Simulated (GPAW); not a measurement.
**CdS (Greenockite): what the settings do to the optical spectrum**

Aim: to see which settings the spectrum of CdS (Greenockite) depends on, and what each costs. The cell comes from an older database entry, whose edges can differ from later determinations, mostly by under a per cent.

Main program and level: GPAW 26.7.0; DFT, LDA, plane-wave PAW (GPAW data sets), scalar-relativistic, RPA, optical limit.

Report form: the programs' logs are mostly left out.

The database entry behind the starting cell differs from later determinations by our own check (about 0.35 % long), so it need not match the best structure at ambient conditions.

### 1. The starting structure

Symmetry: P6_3mc, No. 186, hexagonal system. Conventional cell: a = 4.150 Å, b = 4.150 Å, c = 6.737 Å, α = 90.00°, β = 90.00°, γ = 120.00°. Nearest to Cd lie 4 S at 2.53 to 2.54 Å. S has 4 Cd at 2.53 to 2.54 Å nearest. Farther neighbours and most contacts between anions are not listed.

Structure file:

```cif
data_structure
_symmetry_space_group_name_H-M 'P 1'
_symmetry_Int_Tables_number 1
_cell_length_a 4.1500
_cell_length_b 4.1500
_cell_length_c 6.7370
_cell_angle_alpha 90.000
_cell_angle_beta 90.000
_cell_angle_gamma 120.000
_cell_volume 100.48
loop_
_atom_site_label
_atom_site_type_symbol
_atom_site_fract_x
_atom_site_fract_y
_atom_site_fract_z
_atom_site_occupancy
Cd1 Cd 0.66667 0.33333 0.50000 1
Cd2 Cd 0.33333 0.66667 0.00000 1
S3 S 0.66667 0.33333 0.87500 1
S4 S 0.33333 0.66667 0.37500 1
```

### 2. Ground state

The self-consistent density comes first; it also tells whether there is a gap, which decides the occupations and the need for a Drude term.

This step: DFT, LDA, plane-wave PAW (GPAW data sets), scalar-relativistic, ground state (GPAW 26.7.0).

gs.py

```python
from ase import Atoms
from ase.dft.bandgap import bandgap
from gpaw import GPAW, PW, FermiDirac

atoms = Atoms(['Cd', 'Cd', 'S', 'S'],
              cell=[[4.150000000000, 0.000000000000, 0.000000000000],
                    [-2.075000000000, 3.594005425700, 0.000000000000],
                    [0.000000000000, 0.000000000000, 6.737000000000]],
              scaled_positions=[[0.666666666700, 0.333333333300, 0.500000000000],
                                [0.333333333300, 0.666666666700, 0.000000000000],
                                [0.666666666700, 0.333333333300, 0.875000000000],
                                [0.333333333300, 0.666666666700, 0.375000000000]],
              pbc=[True, True, True])
atoms.calc = GPAW(mode=PW(500), xc='LDA', kpts={'size': (6, 6, 4), 'gamma': True},
                  occupations=FermiDirac(0.05), maxiter=150, txt='gs.txt')
print('energy (eV)', atoms.get_potential_energy())
print('Fermi level (eV)', atoms.calc.get_fermi_level())
print('valence electrons', atoms.calc.get_number_of_electrons())
print('gap (eV)', bandgap(atoms.calc, output=None)[0])
print('direct gap (eV)', bandgap(atoms.calc, direct=True, output=None)[0])
atoms.calc.write('gs.gpw')
```

On the command line:

```sh
$ OMP_NUM_THREADS=1 python gs.py
```

Run time: 46 s. Hardware: 1 thread of Arm Neoverse N1, shared host; peak memory 0.18 GiB.

Numbers from this step:

| Property | Result |
| --- | --- |
| energy | -15.18 eV |
| Fermi energy | 3.664 eV |
| gap on the k-mesh | 0.8943 eV |
| direct gap on the mesh | 0.8943 eV |
| electrons | 36 |

There is a gap, 0.89 eV on this mesh (points off the mesh can give less), so no carriers' term is needed.

### 3. Bands for the response

The response needs many more empty bands than the density does.

This step: DFT, LDA, plane-wave PAW (GPAW data sets), scalar-relativistic, bands at fixed density (GPAW 26.7.0).

nscf.py

```python
from ase.dft.bandgap import bandgap
from gpaw import GPAW, FermiDirac

calc = GPAW('gs.gpw').fixed_density(kpts={'size': (9, 9, 5), 'gamma': True}, nbands=96, convergence={'bands': 90},
                                    occupations=FermiDirac(0.001), txt='nscf.txt')
print('gap (eV)', bandgap(calc, output=None)[0])
print('direct gap (eV)', bandgap(calc, direct=True, output=None)[0])
print('top band over the Fermi level (eV)', min(calc.get_eigenvalues(kpt=k)[89] for k in range(len(calc.get_ibz_k_points()))) - calc.get_fermi_level())
calc.write('full.gpw', mode='all')
```

On the command line:

```sh
$ OMP_NUM_THREADS=1 python nscf.py
```

The job ended after 13 min (1 thread; peak memory 0.4 GiB).

### 4. Dielectric function, RPA

Transitions between filled and empty bands, summed over the zone, give the optical response, so mesh, band count and broadening shape it.

The induced potential is part of this response.

This step: DFT, LDA, plane-wave PAW (GPAW data sets), scalar-relativistic, RPA, optical limit (GPAW 26.7.0).

df.py

```python
from gpaw.response.df import DielectricFunction

df = DielectricFunction('full.gpw', frequencies={'type': 'nonlinear', 'domega0': 0.03, 'omega2': 8},
                        ecut=50,
                        eta=0.15,
                        nbands=90,
                        txt='df.txt')
for direction in ['x', 'z']:
    df.get_dielectric_function(xc='RPA', direction=direction, filename=f'df_{direction}.csv')
```

On the command line:

```sh
$ OMP_NUM_THREADS=1 python df.py
```

Run time: 99 s. Hardware: 1 thread; peak memory 0.47 GiB.

This step gave:

- electronic dielectric constant ε∞, mean over x, y and z (by symmetry where fewer were run): 6.737

The Im ε has structure finer than the step of the table below, so its rows give means over 0.5 eV, whole bins alone (the curve runs from 0 to 14.0 eV). Peaks (eV: height): E ∥ x 1.70: 2.62, 3.18: 3.93, 3.94: 6.45, 4.93: 6.31, 5.47: 5.60, 6.28: 5.76, 7.79: 5.45; E ∥ z 0.94: 2.42, 1.77: 3.28, 3.06: 3.44, 4.42: 8.99, 6.71: 5.82, 7.85: 6.10.

Sum at mesh points, not converged in k; values under the direct gap are tails of Lorentzian lines. The Im ε by photon energy; means over each step:

| photon energy (eV) | E ∥ x | E ∥ z |
| --- | --- | --- |
| 0.5 | 0.435 | 0.350 |
| 1.0 | 1.50 | 1.57 |
| 1.5 | 1.41 | 1.40 |
| 2.0 | 1.73 | 1.84 |
| 2.5 | 2.01 | 2.04 |
| 3.0 | 3.00 | 2.95 |
| 3.5 | 3.23 | 2.64 |
| 4.0 | 5.76 | 5.48 |
| 4.5 | 5.43 | 7.92 |
| 5.0 | 5.61 | 5.96 |
| 5.5 | 4.91 | 4.62 |
| 6.0 | 5.03 | 4.32 |
| 6.5 | 5.50 | 5.19 |
| 7.0 | 4.58 | 4.93 |
| 7.5 | 4.74 | 4.64 |
| 8.0 | 4.81 | 5.31 |
| 8.5 | 3.43 | 3.46 |
| 9.0 | 2.69 | 2.52 |
| 9.5 | 2.16 | 2.04 |
| 10.0 | 1.95 | 2.03 |
| 10.5 | 1.55 | 1.64 |
| 11.0 | 1.58 | 1.58 |
| 11.5 | 1.38 | 1.24 |
| 12.0 | 1.10 | 0.950 |
| 12.5 | 1.04 | 0.997 |
| 13.0 | 0.878 | 0.939 |
| 13.5 | 0.803 | 0.844 |

### 5. Scissors of 0.4 eV

A scissors shift moves all empty bands up rigidly, as a cheap stand-in for the quasiparticle correction.

Changes to df.py since step 4:

```diff
@@ -6,2 +6,3 @@
                         nbands=90,
+                        eshift=0.4,
                         txt='df.txt')
```

On the command line:

```sh
$ OMP_NUM_THREADS=1 python df.py
```

Wall time 1.8 min (1 thread); peak memory 0.47 GiB.

This step gave:

| Property | Result |
| --- | --- |
| electronic dielectric constant ε∞, mean over x, y and z (by symmetry where fewer were run) | 6.113 |

The Im ε, E ∥ x has structure finer than the step of the table below, so its rows give means over 0.25 eV, whole bins alone (the curve runs from 0 to 14.0 eV). Peaks (eV: height): base run 1.697: 2.62, 3.179: 3.93, 3.936: 6.45, 4.934: 6.31, 5.466: 5.60, 6.282: 5.76, 7.788: 5.45; scissors of 0.4 eV 2.095: 2.63, 3.594: 3.91, 4.334: 6.46, 5.318: 6.32, 5.867: 5.60, 6.710: 5.77, 8.147: 5.45.

The runs together, line E ∥ x. The Im ε, E ∥ x by photon energy; means over each step:

| photon energy (eV) | base run | scissors of 0.4 eV |
| --- | --- | --- |
| 0.25 | 0.112 | 0.0440 |
| 0.50 | 0.350 | 0.104 |
| 0.75 | 1.37 | 0.221 |
| 1.00 | 1.70 | 0.619 |
| 1.25 | 0.738 | 1.95 |
| 1.50 | 1.24 | 1.15 |
| 1.75 | 2.24 | 0.778 |
| 2.00 | 1.40 | 1.89 |
| 2.25 | 2.23 | 1.82 |
| 2.50 | 1.82 | 1.68 |
| 2.75 | 2.11 | 2.17 |
| 3.00 | 2.99 | 1.89 |
| 3.25 | 3.57 | 2.32 |
| 3.50 | 2.77 | 3.53 |
| 3.75 | 4.85 | 3.14 |
| 4.00 | 6.04 | 3.24 |
| 4.25 | 5.20 | 5.83 |
| 4.50 | 5.41 | 5.67 |
| 4.75 | 6.02 | 5.12 |
| 5.00 | 5.87 | 5.68 |
| 5.25 | 4.66 | 6.21 |
| 5.50 | 5.21 | 5.20 |
| 5.75 | 4.51 | 5.03 |
| 6.00 | 4.94 | 4.81 |
| 6.25 | 5.68 | 4.66 |
| 6.50 | 5.59 | 5.29 |
| 6.75 | 4.86 | 5.72 |
| 7.00 | 4.56 | 5.39 |
| 7.25 | 4.57 | 4.64 |
| 7.50 | 4.60 | 4.57 |
| 7.75 | 5.30 | 4.55 |
| 8.00 | 4.81 | 4.88 |
| 8.25 | 4.02 | 5.28 |
| 8.50 | 3.40 | 4.51 |
| 8.75 | 2.99 | 3.72 |
| 9.00 | 2.71 | 3.29 |
| 9.25 | 2.44 | 2.82 |
| 9.50 | 2.09 | 2.65 |
| 9.75 | 2.12 | 2.30 |
| 10.00 | 1.98 | 2.08 |
| 10.25 | 1.67 | 2.10 |
| 10.50 | 1.51 | 1.87 |
| 10.75 | 1.59 | 1.59 |
| 11.00 | 1.58 | 1.54 |
| 11.25 | 1.53 | 1.60 |
| 11.50 | 1.37 | 1.58 |
| 11.75 | 1.21 | 1.48 |
| 12.00 | 1.08 | 1.32 |
| 12.25 | 1.08 | 1.13 |
| 12.50 | 1.04 | 1.09 |
| 12.75 | 0.968 | 1.07 |
| 13.00 | 0.881 | 1.02 |
| 13.25 | 0.795 | 0.941 |
| 13.50 | 0.793 | 0.844 |
| 13.75 | 0.864 | 0.791 |

ε∞ goes from 6.74 to 6.11, at about the same cost with the bands' step included (this step alone took 1.8 min, against 99 s).

### 6. Scissors of 0.8 eV

The gap is opened by hand; the transitions move up and the static response falls.

Changes to df.py since step 5:

```diff
@@ -6,3 +6,3 @@
                         nbands=90,
-                        eshift=0.4,
+                        eshift=0.8,
                         txt='df.txt')
```

On the command line:

```sh
$ OMP_NUM_THREADS=1 python df.py
```

It took 1.8 min on 1 thread; peak memory 0.47 GiB.

Numbers from this step:

```
electronic dielectric constant ε∞, mean over x, y and z (by symmetry where fewer were run) : 5.663
main peak of Im epsilon, first axis                                                        : 4.739 eV
```

The Im ε, E ∥ x has structure finer than the step of the table below, so its rows give means over 0.5 eV, whole bins alone (the curve runs from 0 to 14.0 eV). Peaks (eV: height): base run 1.70: 2.62, 3.18: 3.93, 3.94: 6.45, 4.93: 6.31, 5.47: 5.60, 6.28: 5.76, 7.79: 5.45; scissors of 0.8 eV 2.51: 2.65, 3.98: 3.95, 4.75: 6.47, 5.71: 6.34, 6.28: 5.57, 7.10: 5.78, 8.58: 5.49.

The runs together, line E ∥ x. Table of Im ε, E ∥ x by photon energy; means over each step:

| photon energy (eV) | base run | scissors of 0.8 eV |
| --- | --- | --- |
| 0.5 | 0.435 | 0.0536 |
| 1.0 | 1.50 | 0.171 |
| 1.5 | 1.41 | 1.21 |
| 2.0 | 1.73 | 1.03 |
| 2.5 | 2.01 | 1.85 |
| 3.0 | 3.00 | 1.91 |
| 3.5 | 3.23 | 2.06 |
| 4.0 | 5.76 | 3.35 |
| 4.5 | 5.43 | 4.36 |
| 5.0 | 5.61 | 5.47 |
| 5.5 | 4.91 | 5.91 |
| 6.0 | 5.03 | 5.16 |
| 6.5 | 5.50 | 4.78 |
| 7.0 | 4.58 | 5.47 |
| 7.5 | 4.74 | 5.08 |
| 8.0 | 4.81 | 4.57 |
| 8.5 | 3.43 | 5.07 |
| 9.0 | 2.69 | 4.21 |
| 9.5 | 2.16 | 3.11 |
| 10.0 | 1.95 | 2.52 |
| 10.5 | 1.55 | 2.11 |
| 11.0 | 1.58 | 1.77 |
| 11.5 | 1.38 | 1.58 |
| 12.0 | 1.10 | 1.55 |
| 12.5 | 1.04 | 1.25 |
| 13.0 | 0.878 | 1.09 |
| 13.5 | 0.803 | 0.994 |

ε∞ goes from 6.74 to 5.66, at about the same cost with the bands' step included (this step alone took 1.8 min, against 99 s).

### 7. Scissors of 1.2 eV

Changes to df.py since step 6:

```diff
@@ -6,3 +6,3 @@
                         nbands=90,
-                        eshift=0.8,
+                        eshift=1.2,
                         txt='df.txt')
```

On the command line:

```sh
$ OMP_NUM_THREADS=1 python df.py
```

The job ended after 1.8 min (1 thread; peak memory 0.47 GiB).

Numbers from this step:

| Property | Result |
| --- | --- |
| electronic dielectric constant ε∞, mean over x, y and z (by symmetry where fewer were run) | 5.312 |
| main peak of Im epsilon, first axis | 5.136 eV |

The Im ε, E ∥ x has structure finer than the step of the table below, so its rows give means over 0.5 eV, whole bins alone (the curve runs from 0 to 14.0 eV). Peaks (eV: height): base run 1.70: 2.62, 3.18: 3.93, 3.94: 6.45, 4.93: 6.31, 5.47: 5.60, 6.28: 5.76, 7.79: 5.45; scissors of 1.2 eV 2.90: 2.64, 4.38: 3.95, 5.12: 6.47, 6.12: 6.34, 6.66: 5.63, 7.50: 5.79, 8.96: 5.49.

The runs together, line E ∥ x. Im ε, E ∥ x against photon energy; means over each step:

| photon energy (eV) | base run | scissors of 1.2 eV |
| --- | --- | --- |
| 0.5 | 0.435 | 0.0329 |
| 1.0 | 1.50 | 0.0832 |
| 1.5 | 1.41 | 0.239 |
| 2.0 | 1.73 | 1.50 |
| 2.5 | 2.01 | 0.923 |
| 3.0 | 3.00 | 1.88 |
| 3.5 | 3.23 | 2.00 |
| 4.0 | 5.76 | 2.31 |
| 4.5 | 5.43 | 3.29 |
| 5.0 | 5.61 | 5.07 |
| 5.5 | 4.91 | 5.34 |
| 6.0 | 5.03 | 6.04 |
| 6.5 | 5.50 | 5.04 |
| 7.0 | 4.58 | 4.69 |
| 7.5 | 4.74 | 5.62 |
| 8.0 | 4.81 | 4.88 |
| 8.5 | 3.43 | 4.58 |
| 9.0 | 2.69 | 5.14 |
| 9.5 | 2.16 | 3.94 |
| 10.0 | 1.95 | 2.99 |
| 10.5 | 1.55 | 2.40 |
| 11.0 | 1.58 | 2.11 |
| 11.5 | 1.38 | 1.67 |
| 12.0 | 1.10 | 1.60 |
| 12.5 | 1.04 | 1.51 |
| 13.0 | 0.878 | 1.20 |
| 13.5 | 0.803 | 1.09 |

ε∞ goes from 6.74 to 5.31, at about the same cost with the bands' step included (this step alone took 1.8 min, against 99 s).

### 8. Scissors of 1.6 eV

Changes to df.py since step 7:

```diff
@@ -6,3 +6,3 @@
                         nbands=90,
-                        eshift=1.2,
+                        eshift=1.6,
                         txt='df.txt')
```

On the command line:

```sh
$ OMP_NUM_THREADS=1 python df.py
```

Elapsed: 1.7 min, on 1 thread; peak memory 0.47 GiB.

Read-outs, printed or worked out from the files:

| Property | Result |
| --- | --- |
| electronic dielectric constant ε∞, mean over x, y and z (by symmetry where fewer were run) | 5.024 |
| main peak of Im epsilon, first axis | 5.536 eV |

The Im ε, E ∥ x has structure finer than the step of the table below, so its rows give means over 0.5 eV, whole bins alone (the curve runs from 0 to 14.0 eV). Peaks (eV: height): base run 1.70: 2.62, 3.18: 3.93, 3.94: 6.45, 4.93: 6.31, 5.47: 5.60, 6.28: 5.76, 7.79: 5.45; scissors of 1.6 eV 3.30: 2.65, 4.79: 3.92, 5.51: 6.44, 6.55: 6.36, 7.04: 5.59, 7.91: 5.80, 9.35: 5.49.

The runs together, line E ∥ x. Table of Im ε, E ∥ x by photon energy; means over each step:

| photon energy (eV) | base run | scissors of 1.6 eV |
| --- | --- | --- |
| 0.5 | 0.435 | 0.0227 |
| 1.0 | 1.50 | 0.0523 |
| 1.5 | 1.41 | 0.108 |
| 2.0 | 1.73 | 0.338 |
| 2.5 | 2.01 | 1.59 |
| 3.0 | 3.00 | 1.10 |
| 3.5 | 3.23 | 1.83 |
| 4.0 | 5.76 | 2.06 |
| 4.5 | 5.43 | 2.67 |
| 5.0 | 5.61 | 3.18 |
| 5.5 | 4.91 | 5.58 |
| 6.0 | 5.03 | 5.36 |
| 6.5 | 5.50 | 5.93 |
| 7.0 | 4.58 | 4.96 |
| 7.5 | 4.74 | 4.81 |
| 8.0 | 4.81 | 5.66 |
| 8.5 | 3.43 | 4.71 |
| 9.0 | 2.69 | 4.64 |
| 9.5 | 2.16 | 5.09 |
| 10.0 | 1.95 | 3.71 |
| 10.5 | 1.55 | 2.87 |
| 11.0 | 1.58 | 2.28 |
| 11.5 | 1.38 | 2.08 |
| 12.0 | 1.10 | 1.61 |
| 12.5 | 1.04 | 1.62 |
| 13.0 | 0.878 | 1.47 |
| 13.5 | 0.803 | 1.16 |

ε∞ goes from 6.74 to 5.02, at about the same cost with the bands' step included (this step alone took 1.7 min, against 99 s).

### 9. Scissors of 2 eV

Changes to df.py since step 8:

```diff
@@ -6,3 +6,3 @@
                         nbands=90,
-                        eshift=1.6,
+                        eshift=2.0,
                         txt='df.txt')
```

On the command line:

```sh
$ OMP_NUM_THREADS=1 python df.py
```

Wall time 100 s (1 thread); peak memory 0.47 GiB.

Numbers from this step:

| Quantity | Value |
| --- | --- |
| electronic dielectric constant ε∞, mean over x, y and z (by symmetry where fewer were run) | 4.781 |
| main peak of Im epsilon, first axis | 5.936 eV |

The Im ε, E ∥ x has structure finer than the step of the table below, so its rows give means over 0.5 eV, whole bins alone (the curve runs from 0 to 14.0 eV). Peaks (eV: height): base run 1.70: 2.62, 3.18: 3.93, 3.94: 6.45, 4.93: 6.31, 5.47: 5.60, 6.28: 5.76, 7.79: 5.45; scissors of 2 eV 3.72: 2.64, 5.17: 3.95, 5.92: 6.47, 6.93: 6.36, 7.44: 5.58, 8.27: 5.79, 9.75: 5.50.

The runs together, line E ∥ x. The Im ε, E ∥ x by photon energy; means over each step:

| photon energy (eV) | base run | scissors of 2 eV |
| --- | --- | --- |
| 0.5 | 0.435 | 0.0167 |
| 1.0 | 1.50 | 0.0369 |
| 1.5 | 1.41 | 0.0673 |
| 2.0 | 1.73 | 0.133 |
| 2.5 | 2.01 | 0.512 |
| 3.0 | 3.00 | 1.56 |
| 3.5 | 3.23 | 1.45 |
| 4.0 | 5.76 | 1.77 |
| 4.5 | 5.43 | 2.04 |
| 5.0 | 5.61 | 3.02 |
| 5.5 | 4.91 | 3.27 |
| 6.0 | 5.03 | 5.80 |
| 6.5 | 5.50 | 5.48 |
| 7.0 | 4.58 | 5.66 |
| 7.5 | 4.74 | 4.95 |
| 8.0 | 4.81 | 5.06 |
| 8.5 | 3.43 | 5.54 |
| 9.0 | 2.69 | 4.62 |
| 9.5 | 2.16 | 4.79 |
| 10.0 | 1.95 | 4.89 |
| 10.5 | 1.55 | 3.51 |
| 11.0 | 1.58 | 2.76 |
| 11.5 | 1.38 | 2.22 |
| 12.0 | 1.10 | 2.00 |
| 12.5 | 1.04 | 1.59 |
| 13.0 | 0.878 | 1.62 |
| 13.5 | 0.803 | 1.42 |

ε∞ goes from 6.74 to 4.78, at about the same cost with the bands' step included (this step alone took 100 s, against 99 s).

### 10. The ladder

Times include the step that made the bands; memory is that of the last step alone.

Times are for 1 thread of Arm Neoverse N1, shared host. Results by setting:

| no. | run | electronic dielectric constant ε∞, mean over x, y and z (by symmetry where fewer were run) | time | memory (GiB) |
| --- | --- | --- | --- | --- |
| 1 | dielectric function, RPA | 6.737 | 15 min | 0.47 |
| 2 | scissors of 0.4 eV | 6.113 | 15 min | 0.47 |
| 3 | scissors of 0.8 eV | 5.663 | 15 min | 0.47 |
| 4 | scissors of 1.2 eV | 5.312 | 15 min | 0.47 |
| 5 | scissors of 1.6 eV | 5.024 | 15 min | 0.47 |
| 6 | scissors of 2 eV | 4.781 | 15 min | 0.47 |

### 11. Results

```
electronic dielectric constant ε∞, mean over x, y and z (by symmetry where fewer were run) (RPA) : 6.74
```

ε∞ moves most in “scissors of 2 eV” (-29 %), “scissors of 1.6 eV” (-25 %) and “scissors of 1.2 eV” (-21 %). On the mesh the gap is 0.89 eV and the least direct gap 0.89 eV. Across the runs of step 10 the electronic dielectric constant ε∞, mean over x, y and z (by symmetry where fewer were run) runs from 4.78 (scissors of 2 eV) to 6.74 (dielectric function, RPA). Excitons and phonon-assisted transitions are missing; LDA gaps are as a rule too small, which pulls the onset down and ε∞ up. In this version of GPAW the matrix elements of the optical limit are incomplete, which can lower ε − 1 by up to a tenth where first-row anions or d states rule, and shift it by more in d metals. In the base run the sum runs over mesh points 0.19 Å⁻¹ apart with no interpolation, so peaks are partly noise of the mesh; over so small a direct gap single mesh points weigh heavily, so ε∞, n and their changes from run to run can be far off.

[Machine, clock and banner lines and Python warnings are left out of the logs.]

[Logs are printed without paths, hosts, clocks, repeated set-up lines and the standing remarks that a program may print on its own settings, such as how far it seeks lower states.]

[Hosts, paths, dates, database ids (printed as entryN), source tags and the programs' standing remarks are cut or masked in the printed files.]
